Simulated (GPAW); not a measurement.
Two runs for the O K edge of atom 3 in CaGeO3 (Pm-3m). Run A: GPAW, LDA, excited-electron core hole (neutral cell), 20-atom cell with 6.6 Å between holes, 4×4×4 k points, dipole transitions, Gaussian full width 0.9 eV up to 4 eV, rising linearly to 3.5 eV at 25 eV. Run B differs in one choice.

Energy from the lowest empty level; intensity scaled to a mean of 1 over the first 20 eV:

```
E (eV)     A     B
 -2.00  0.00  0.00
 -1.25  0.00  0.00
 -0.50  0.02  0.10
  0.25  0.20  0.89
  1.00  0.70  1.70
  1.75  1.24  1.73
  2.50  1.46  0.47
  3.25  2.14  0.34
  4.00  1.48  1.29
  4.75  0.46  2.28
  5.50  0.79  2.29
  6.25  2.43  2.18
  7.00  2.47  2.03
  7.75  1.60  1.80
  8.50  1.62  1.39
  9.25  1.65  0.74
 10.00  1.54  0.28
 10.75  1.14  0.26
 11.50  0.57  0.39
 12.25  0.26  0.46
 13.00  0.26  0.49
 13.75  0.37  0.52
 14.50  0.46  0.47
 15.25  0.51  0.43
 16.00  0.50  0.50
 16.75  0.46  0.65
 17.50  0.45  0.79
 18.25  0.53  0.88
 19.00  0.65  0.85
 19.75  0.79  0.73
 20.50  0.91  0.62
 21.25  0.95  0.60
 22.00  0.91  0.62
 22.75  0.82  0.64
 23.50  0.76  0.63
 24.25  0.71  0.60
 25.00  0.66  0.58
 25.75  0.61  0.57
 26.50  0.56  0.56
 27.25  0.53  0.52
```

What was changed?
a) the volume of the cell
b) the broadening
c) the plane-wave cutoff
d) the size of the supercell

(d): run B changes the supercell atoms from 20 to 5, and the k mesh follows the cell. The scaled spectrum changes by 62 % r.m.s. A shift of -1.8 eV leaves 24 %. The highest intensity below 16 eV goes from 6.6 eV (2.74) to 5.1 eV (2.33). Other settings could leave a like mark; this is the one that was changed.

Wall times of the underlying runs (GPAW, LDA, CaGeO3, cutoff 500 eV), all on 4 MPI ranks of Arm Neoverse V2, shared host:

| run | atoms | k-mesh | spectrum's k-mesh | empty bands | core hole | wall time |
| --- | --- | --- | --- | --- | --- | --- |
| SCF | 5 | 7×7×7 | – | – | – | 6.6 s |
| core-level spectrum | 20 | 4×4×4 | 4×4×4 | 132 | XCH | 3.8 min |
| core-level spectrum (altered settings) | 5 | 5×5×5 | 6×6×6 | 36 | XCH | 59 s |

[Banner, clock and machine lines of the logs are left out without a mark of their own.]

[Logs are printed without paths, hosts, clocks, repeated set-up lines and the standing remarks that a program may print on its own settings, such as how far it seeks lower states.]

[Hosts, paths, dates, database ids (printed as entryN), source tags and the programs' standing remarks are cut or masked in the printed files.]

[Lists of maxima count a maximum above −3 eV only where it reaches 4 % of the highest in the window and stands out from its surroundings by 2 % of it (1.5 % where it reaches 55 %); shoulders and weaker maxima are passed over, and of the rest the first, up to two pre-edge ones and the few strongest are named.]
